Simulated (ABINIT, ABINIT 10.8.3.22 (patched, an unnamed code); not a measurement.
## BN (P6_3/mmc): changed settings of a GW run in ABINIT

A base run on BN (P6_3/mmc), then changed inputs.

Method: PBE and many-body steps on it, plane waves, in ABINIT 10.8.3.22 (patched build).

This is a report of a sequence of runs, with most program output left out.

The database entry behind the starting cell differs from later determinations by our own check (about 0.3 % short, minor phase), so it need not match the best structure at ambient conditions.

## (1) The structure

Symmetry: P6_3/mmc, No. 194, hexagonal system. Conventional cell: a = 2.498 Å, b = 2.498 Å, c = 6.636 Å, α = 90.00°, β = 90.00°, γ = 120.00°. B has 3 N at 1.44 Å nearest. Nearest to N lie 3 B at 1.44 Å. Farther neighbours and most contacts between anions are not listed.

Coordinates:

```cif
data_structure
_symmetry_space_group_name_H-M 'P6_3/mmc'
_symmetry_Int_Tables_number 194
_cell_length_a 2.4982
_cell_length_b 2.4982
_cell_length_c 6.6357
_cell_angle_alpha 90.000
_cell_angle_beta 90.000
_cell_angle_gamma 120.000
_cell_volume 35.87
loop_
_atom_site_label
_atom_site_type_symbol
_atom_site_symmetry_multiplicity
_atom_site_Wyckoff_symbol
_atom_site_fract_x
_atom_site_fract_y
_atom_site_fract_z
_atom_site_occupancy
B1 B 2 c 0.33333 0.66667 0.25000 1
N1 N 2 d 0.33333 0.66667 0.75000 1
```

The cell and positions come from the Crystallography Open Database and are kept as given unless a step says otherwise.

## (2) Screening, 3×3×2 mesh, 31 bands, screening to 114.3 eV

This step: ABINIT 10.8.3.22 (patched build); RPA screening on PBE, plane waves, norm-conserving pseudopotentials.

The RPA dielectric matrix is built and inverted for each q.

run.abi

```
acell 3*1.0 Angstrom
rprim 
  2.498240000029 -0.000000000007 0.000000000000
  -1.249120000009 2.163539304779 0.000000000000
  0.000000000000 0.000000000000 6.635700000000
ntypat 2
znucl 5 7
natom 4
typat 1 1 2 2
xred 
  0.333333333333 0.666666666667 0.250000000000
  0.666666666667 0.333333333333 0.750000000000
  0.333333333333 0.666666666667 0.750000000000
  0.666666666667 0.333333333333 0.250000000000
pp_dirpath "pseudos"
pseudos "B.upf, N.upf"
ecut 36
ngkpt 3 3 2
nshiftk 1
shiftk 0 0 0
kptopt 1
chksymbreak 0
istwfk *1
occopt 1
irdwfk 1
optdriver 3
nband 31
ecuteps 4.2
inclvkb 2
awtr 1
symchi 1
indata_prefix "in"
outdata_prefix "out"
tmpdata_prefix "tmp"
```

On the command line:

```sh
$ abinit run.abi > log
```

Elapsed: 3.7 s, on 1 MPI rank of Arm Neoverse V2, shared host; peak memory 0.11 GiB.

This step gave:

```yaml
eps_infinity_with_local_fields_on_this_mesh_along_the_program_s_q_direction: 4.754
the_same_without_local_fields: 5.069
plasma_frequency: 24.80 eV
plane_waves_in_the_screening_matrix: 95
```

Local fields lower ε∞ by 6 %. On a Γ-centred mesh this coarse the value itself is usually too large, while a short band sum pulls it down.

## (3) Base

The self-energy is evaluated for the states that the input lists, and the levels follow from it, in one-shot runs by the linearised quasiparticle equation.

This step: G0W0 on PBE, plane waves, norm-conserving pseudopotentials.

Changes to run.abi since step 2:

```diff
@@ -25,8 +25,17 @@
 irdwfk 1
-optdriver 3
+optdriver 4
 nband 31
+gwcalctyp 0
+ecutsigx 36
+symsigma 1
+nkptgw 2
+kptgw 
+  0.3333333333 0.3333333333 0.5000000000
+  0.0000000000 0.0000000000 0.0000000000
+bdgw 
+  7 10
+  7 10
 ecuteps 4.2
-inclvkb 2
-awtr 1
-symchi 1
+irdscr 1
+ppmodel 1
 indata_prefix "in"
```

On the command line:

```sh
$ abinit run.abi > log
```

It took 2.6 s on 1 MPI rank; peak memory 0.12 GiB.

Numbers from this step:

| Property | Result |
| --- | --- |
| G0W0 gap on the points computed | 5.954 eV |
| starting gap on the mesh | 4.687 eV |
| k of the valence top | 0.3333, 0.3333, 0.5 |
| k of the conduction bottom | 0, 0, 0 |
| Z at the valence top | 0.818 |
| Z at the conduction bottom | 0.866 |
| least direct G0W0 gap on the computed points | 6.27 eV |

The gap on the mesh goes from 4.69 eV to 5.95 eV, a correction of +1.27 eV.

## (4) Exchange cutoff

Changes to run.abi since step 3:

```diff
@@ -28,3 +28,3 @@
 gwcalctyp 0
-ecutsigx 36
+ecutsigx 10.8
 symsigma 1
```

On the command line:

```sh
$ abinit run.abi > log
```

It took 2.4 s on 1 MPI rank; peak memory 0.11 GiB.

This step gave:

```yaml
g0w0_gap_on_the_points_computed: 5.839 eV
starting_gap_on_the_mesh: 4.687 eV
k_of_the_valence_top: 0.3333, 0.3333, 0.5
k_of_the_conduction_bottom: 0, 0, 0
z_at_the_valence_top: 0.818
z_at_the_conduction_bottom: 0.866
least_direct_g0w0_gap_on_the_computed_points: 6.153 eV
```

## (5) Unknown plasmon-pole model

Changes to run.abi since step 4:

```diff
@@ -28,3 +28,3 @@
 gwcalctyp 0
-ecutsigx 10.8
+ecutsigx 36
 symsigma 1
@@ -39,3 +39,3 @@
 irdscr 1
-ppmodel 1
+ppmodel 7
 indata_prefix "in"
```

On the command line:

```sh
$ abinit run.abi > log
```

It took 1.6 s on 1 MPI rank; peak memory 0.11 GiB.

The run stopped with an error after 1.6 s.

The program's words: Wrong ppm%model: 7

The fault put into this input: unknown plasmon-pole model.

## (6) The runs together

Times are wall times on 1 MPI rank of Arm Neoverse V2, shared host, good to a factor of about two. A run's time includes the screening step that it read.

```csv
run,mesh,bands,screening cutoff (eV),DFT gap (eV),gap on the mesh (eV),direct (eV),ε∞ used,time
base,3×3×2,31,114.3,4.687,5.954,6.270,4.75,6.3 s
exchange cutoff,3×3×2,31,114.3,4.687,5.839,6.153,4.75,6.2 s
```

## (7) What came out

| Property | Result |
| --- | --- |
| base | 5.954 eV |
| exchange cutoff | 5.839 eV |
| known limits | not at the basis limit; coarse k mesh |

In words: Exchange cutoff: −0.115 eV against base (keys changed: ecutsigx). Bands and cutoff are finite, so the gap is not at the basis limit. The miss can reach some tenths of an eV and take either sign; the mesh is an error of its own. In the G0W0 runs levels were corrected at 2 k points alone, so a gap called «on the mesh» is the least over those, and an edge elsewhere would be missed. A denser mesh or path gives a starting gap of 4.30 eV: the GW mesh misses a band edge, so its gaps are not the fundamental one. The 3×3×2 mesh is coarse for this cell, which bears on the long-range parts of exchange and screening.

[Paths, hosts, dates, memory and timing lines, banners, echoed tables and standing remarks are left out of the program output.]

[Logs are printed without paths, hosts, clocks, repeated set-up lines and the standing remarks that a program may print on its own settings, such as how far it seeks lower states.]

[Runs of the session that timed out or met a known fault of the program may be left out.]

[Hosts, paths, dates, database ids (printed as entryN), source tags and the programs' standing remarks are cut or masked in the printed files.]

[G0W0 gaps are taken among the corrected bands and points alone; a level outside them can change the order at an edge.]

[Where the unnamed code stands beside ABINIT at settings called matched, ABINIT's density can come from a denser mesh and the files from another edition; pairs whose starting gaps differed by over 0.03 eV were left out, so agreement reads better than it is.]
